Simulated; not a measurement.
## GdP: parallel and opposed starts

Does GdP prefer parallel or opposed moments?

Main program and level: unnamed code; PBEsol with U = 6 eV on Gd f; plane-wave spin-polarised DFT, collinear, default PAW files, self-consistent single point.

Most raw output is cut from this account.

**1. The starting structure**

It takes space group Fm-3m (No. 225, cubic). Conventional cell: a = 5.740 Å, b = 5.740 Å, c = 5.740 Å, α = 90.00°, β = 90.00°, γ = 90.00°. Nearest to Gd lie 6 P at 2.87 Å. P has 6 Gd at 2.87 Å nearest. Farther neighbours are not listed.

**2. Order 1, typed as ferro +**

The first start has every moment pointing the same way.

Contents of input.yaml:

```yaml
crystal:
  lattice:
    - [0.0, 2.8699375197, 2.8699375197]
    - [2.8699375197, 0.0, 2.8699375197]
    - [2.8699375197, 2.8699375197, 0.0]
  atoms:
    - { symbol: Gd, position: [0.0, 0.0, 0.0], spin: 7.0 }
    - { symbol: P, position: [0.5, 0.5, 0.5] }
magnetization:
  spin_polarized: true
kpoints:
  mp_grid: { grid: [12, 12, 12] }
hamiltonian:
  xc: pbesol
  hubbard:
    sites: [{ species: Gd, l: f, u_eff: 6.0 }]
    projectors: ortho-atomic
scf:
  occupations: { method: fermi_dirac, width: 0.1 }
  lower_state_search: "off"
checkpoint:
  write: ground.run
  compress: false
  write_wavefunctions: false
  write_every: 100000
output:
  write_density: true
  write_potential: true
  elf: true
  volumetric_format: npy
```

On the command line:

```bash
dft run input.yaml --threads 4 --pin off --max-ram 8192MiB --backend cpu --events-out ev --progress --plain --runs-dir out
```

Run time: 3.9 s. Hardware: 4 threads of Arm Neoverse V1, shared host; peak memory 0.43 GiB.

Site moment by atom:

```tsv
atom	site moment (μB)
Gd1	7.01
P2	-0.10
```

The run ends ferromagnetic, with moments up to 7.01 μB.

Spin density in the ac plane of the conventional cell at fractional y = 0.000, with atoms of Gd and P within 0.2 Å of it.

Values in e/Å³, 16 rows by 16 columns, each cell a mean:
```
10  4  0  0  0  0  0  0  0  0  0  0  0  0  2  7
 2  1  0  0  0  0  0  0  0  0  0  0  0  0  0  2
 0  0  0  0  0  0  0  0  0  0  0  0  0  0  0  0
 0  0  0  0  0  0  0  0  0  0  0  0  0  0  0  0
 0  0  0  0  0  0  0  0  0  0  0  0  0  0  0  0
 0  0  0  0  0  0  0  0  1  0  0  0  0  0  0  0
 0  0  0  0  0  0  1  4  5  2  0  0  0  0  0  0
 0  0  0  0  0  0  2 10 13  5  1  0  0  0  0  0
 0  0  0  0  0  0  2  7 10  4  0  0  0  0  0  0
 0  0  0  0  0  0  0  2  2  1  0  0  0  0  0  0
 0  0  0  0  0  0  0  0  0  0  0  0  0  0  0  0
 0  0  0  0  0  0  0  0  0  0  0  0  0  0  0  0
 0  0  0  0  0  0  0  0  0  0  0  0  0  0  0  0
 1  0  0  0  0  0  0  0  0  0  0  0  0  0  0  0
 5  2  0  0  0  0  0  0  0  0  0  0  0  0  1  4
13  5  1  0  0  0  0  0  0  0  0  0  0  0  2 10
```
Columns run along a (5.7 Å), rows up along c (5.7 Å), edges of the conventional cell, whose origin can differ from the input's. Atoms in or near the plane, at fractional coordinates: Gd at (0.00, 0.00), Gd at (0.50, 0.50), P at (0.50, 0.00), P at (0.00, 0.50).

Valence density in the ac plane of the conventional cell at fractional y = 0.000, with atoms of Gd and P within 0.2 Å of it. It is the smooth field of the valence electrons, not physical close to the nuclei.

Ten steps, logarithmic in the rise over the least value, from '0' (0 e/Å³) to '9' (12 e/Å³), each cell a mean:
```
9852133213321479
7631123333211257
4310012332100024
2100001121000011
2210001222000012
3321013564200123
3332136887421233
0332247998622331
1332147998521332
3321125776311233
3210002443100123
2100001121000011
2200001222100012
6420012333210135
8742123333321368
9862233103322479
```
Columns run along a (5.7 Å), rows up along c (5.7 Å), edges of the conventional cell, whose origin can differ from the input's. Atoms in or near the plane, at fractional coordinates: Gd at (0.00, 0.00), Gd at (0.50, 0.50), P at (0.50, 0.00), P at (0.00, 0.50).

ELF in the ac plane of the conventional cell at fractional y = 0.000, with atoms of Gd and P within 0.2 Å of it. It is the smooth field of the valence electrons, not physical close to the nuclei.

Values, 16 rows by 16 columns, each cell a mean:
```
0.59 0.81 0.67 0.27 0.43 0.78 0.68 0.21 0.09 0.47 0.81 0.64 0.26 0.47 0.79 0.68
0.81 0.74 0.45 0.16 0.40 0.75 0.81 0.68 0.64 0.78 0.81 0.60 0.21 0.28 0.63 0.79
0.51 0.37 0.16 0.10 0.32 0.62 0.75 0.78 0.79 0.77 0.70 0.47 0.16 0.11 0.28 0.47
0.27 0.23 0.19 0.16 0.21 0.32 0.40 0.43 0.44 0.42 0.36 0.25 0.16 0.16 0.21 0.26
0.65 0.63 0.55 0.37 0.16 0.10 0.16 0.27 0.30 0.22 0.13 0.11 0.25 0.47 0.60 0.64
0.79 0.81 0.77 0.55 0.19 0.16 0.45 0.67 0.71 0.57 0.29 0.13 0.36 0.70 0.81 0.81
0.35 0.63 0.81 0.63 0.23 0.37 0.74 0.81 0.77 0.79 0.57 0.22 0.42 0.77 0.78 0.47
0.03 0.35 0.79 0.65 0.27 0.51 0.81 0.59 0.37 0.77 0.71 0.30 0.44 0.79 0.64 0.09
0.09 0.47 0.81 0.64 0.26 0.47 0.79 0.68 0.59 0.81 0.67 0.27 0.43 0.78 0.68 0.21
0.64 0.78 0.81 0.60 0.21 0.28 0.63 0.79 0.81 0.74 0.45 0.16 0.40 0.75 0.81 0.68
0.79 0.77 0.70 0.47 0.16 0.11 0.28 0.47 0.51 0.37 0.16 0.10 0.32 0.62 0.75 0.78
0.44 0.42 0.36 0.25 0.16 0.16 0.21 0.26 0.27 0.23 0.19 0.16 0.21 0.32 0.40 0.43
0.30 0.22 0.13 0.11 0.25 0.47 0.60 0.64 0.65 0.63 0.55 0.37 0.16 0.10 0.16 0.27
0.71 0.57 0.29 0.13 0.36 0.70 0.81 0.81 0.79 0.81 0.77 0.55 0.19 0.16 0.45 0.67
0.77 0.79 0.57 0.22 0.42 0.77 0.78 0.47 0.35 0.63 0.81 0.63 0.23 0.37 0.74 0.81
0.37 0.77 0.71 0.30 0.44 0.79 0.64 0.09 0.03 0.35 0.79 0.65 0.27 0.51 0.81 0.59
```
Columns run along a (5.7 Å), rows up along c (5.7 Å), edges of the conventional cell, whose origin can differ from the input's. Atoms in or near the plane, at fractional coordinates: Gd at (0.00, 0.00), Gd at (0.50, 0.50), P at (0.50, 0.00), P at (0.00, 0.50).

**3. Run 2 (antiferro q=(0,1/2,1/2) +−)**

Wavevectors q are in fractions of the reciprocal vectors of the first cell as typed.

Opposed moments come next; the k mesh has the same density, so that energies compare.

This order needs a doubled cell of 4 atoms.

input.yaml, the sections that differ from step 2:

```yaml
crystal:
  lattice:
    - [0.0, 2.8699375197, 2.8699375197]
    - [5.7398750394, 0.0, 5.7398750394]
    - [5.7398750394, 2.8699375197, 2.8699375197]
  atoms:
    - { symbol: Gd, position: [0.0, 0.0, 0.0], spin: 7.0 }
    - { symbol: Gd, position: [0.0, 0.5, 0.0], spin: -7.0 }
    - { symbol: P, position: [0.5, 0.0, 0.5] }
    - { symbol: P, position: [0.5, 0.5, 0.5] }
kpoints:
  mp_grid: { grid: [12, 6, 12] }
# magnetization, hamiltonian, scf, checkpoint: as in step 2
# output: removed
```

Elapsed: 13 s, on 4 threads; peak memory 0.83 GiB; 46 s of CPU time.

Site moment by atom:

```tsv
atom	site moment (μB)
Gd1	7.02
Gd2	-7.02
P3	0.04
P4	-0.04
```

The run ends antiferromagnetic, with moments up to 7.02 μB, 0.335 meV an atom below the first run in free energy.

**4. Run 3 (antiferro q=(0,0,1/2) +−)**

A self-consistent run from these starting moments shows which magnetic state they lead to.

This order needs a doubled cell of 4 atoms.

This run holds the same structure in another cell (b 8.117 → 4.059 Å, c 7.030 → 8.117 Å, α 30.0 → 60.0°, β 54.7 → 60.0°).

input.yaml, the sections that differ from step 3:

```yaml
crystal:
  lattice:
    - [0.0, 2.8699375197, 2.8699375197]
    - [2.8699375197, 0.0, 2.8699375197]
    - [5.7398750394, 5.7398750394, 0.0]
  atoms:
    - { symbol: Gd, position: [0.0, 0.0, 0.0], spin: 7.0 }
    - { symbol: Gd, position: [0.0, 0.0, 0.5], spin: -7.0 }
    - { symbol: P, position: [0.5, 0.5, 0.25] }
    - { symbol: P, position: [0.5, 0.5, 0.75] }
kpoints:
  mp_grid: { grid: [12, 12, 6] }
# magnetization, hamiltonian, scf, checkpoint: as in step 3
```

The job ended after 8.6 s (4 threads; peak memory 0.83 GiB; 31 s of CPU time).

Site moment by atom:

```tsv
atom	site moment (μB)
Gd1	7.03
Gd2	-7.03
P3	0.00
P4	0.00
```

The run ends antiferromagnetic, with moments up to 7.03 μB, 2.15 meV an atom below the first run in free energy.

**5. Ranking**

Lowest of the starts tried; no proof of the ground state. Ranking, by row:

```tsv
typed order	final state	order kept	energy over the lowest (meV an atom)	energy (meV a magnetic atom)	largest moment (μB)	net moment (μB a cell)	atoms
antiferro q=(0,0,1/2) +-	antiferromagnetic	yes	0	0	7.028	0	4
antiferro q=(0,1/2,1/2) +-	antiferromagnetic	yes	1.818	3.637	7.017	0	4
ferro +	ferromagnetic	yes	2.154	4.308	7.009	7.005	2
```

**6. Do the couplings give these energies?**

Couplings from a run on the lowest state (constrained moments), the nearest shells, then any above a tenth of the largest J:

```tsv
pair	distance (Å)	mean J (meV)	range within the shell (meV)
Gd–Gd	4.06	0.0992	0.025
Gd–Gd	5.74	-0.362	0
Gd–Gd	7.03	-0.0152	0
Gd–Gd	8.12	0.0257	0
Gd–Gd	9.08	-0.0110	0
Gd–Gd	9.94	0.00268	0
```

With E = −Σ J e·e over ordered pairs, summed pair by pair out to 10.74 Å, the orders cost (meV a magnetic atom):

```tsv
typed order	self-consistent	from the couplings
antiferro q=(0,0,1/2) +-	0.0	0.0
antiferro q=(0,1/2,1/2) +-	3.6	4.6
ferro +	4.3	4.0
```

**7. Results**

```json
{
  "lowest state found": "antiferromagnetic (typed antiferro q=(0,0,1/2) +−)",
  "largest site moment in that state": "7.03 μB",
  "net moment a cell in that state": "0 μB",
  "next state": "antiferromagnetic, 3.64 meV a magnetic atom higher"
}
```

In words: Of the runs that finished, the antiferromagnetic state from the start «antiferro q=(0,0,1/2) +−» lies lowest, with moments up to 7.03 μB, 3.6 meV a magnetic atom below the next, another antiferromagnetic state. The moments on Gd change by no more than 1 % between the orders, so they keep their size. The couplings rank the orders otherwise than the self-consistent runs; why was not tested.

What this leaves open: Only free energies at a smearing of 0.1 eV are compared; with states at the Fermi level the differences shift at zero width. Only 3 distinct collinear end states were compared; further patterns, canted and longer-period orders are not in the ranking. The cell is a computed entry of a database, at its computed volume; whether it is the phase that this substance takes at low temperature was not checked, so the results belong to this structure alone. The program's own search for lower states was off in the run that this rests on. The 4f shell is half filled, so it carries no orbital moment to first order.

[Logs and program files are shortened in this print: banners, set-up blocks, solver, clock and traceback lines can be left out without a mark of their own.]

[Logs are printed without paths, hosts, clocks, repeated set-up lines and the standing remarks that a program may print on its own settings, such as how far it seeks lower states.]

[Hosts, paths, dates, database ids (printed as entryN), source tags and the programs' standing remarks are cut or masked in the printed files.]

[Where a cell is said to come from a database of computed structures, the database is the Materials Project.]
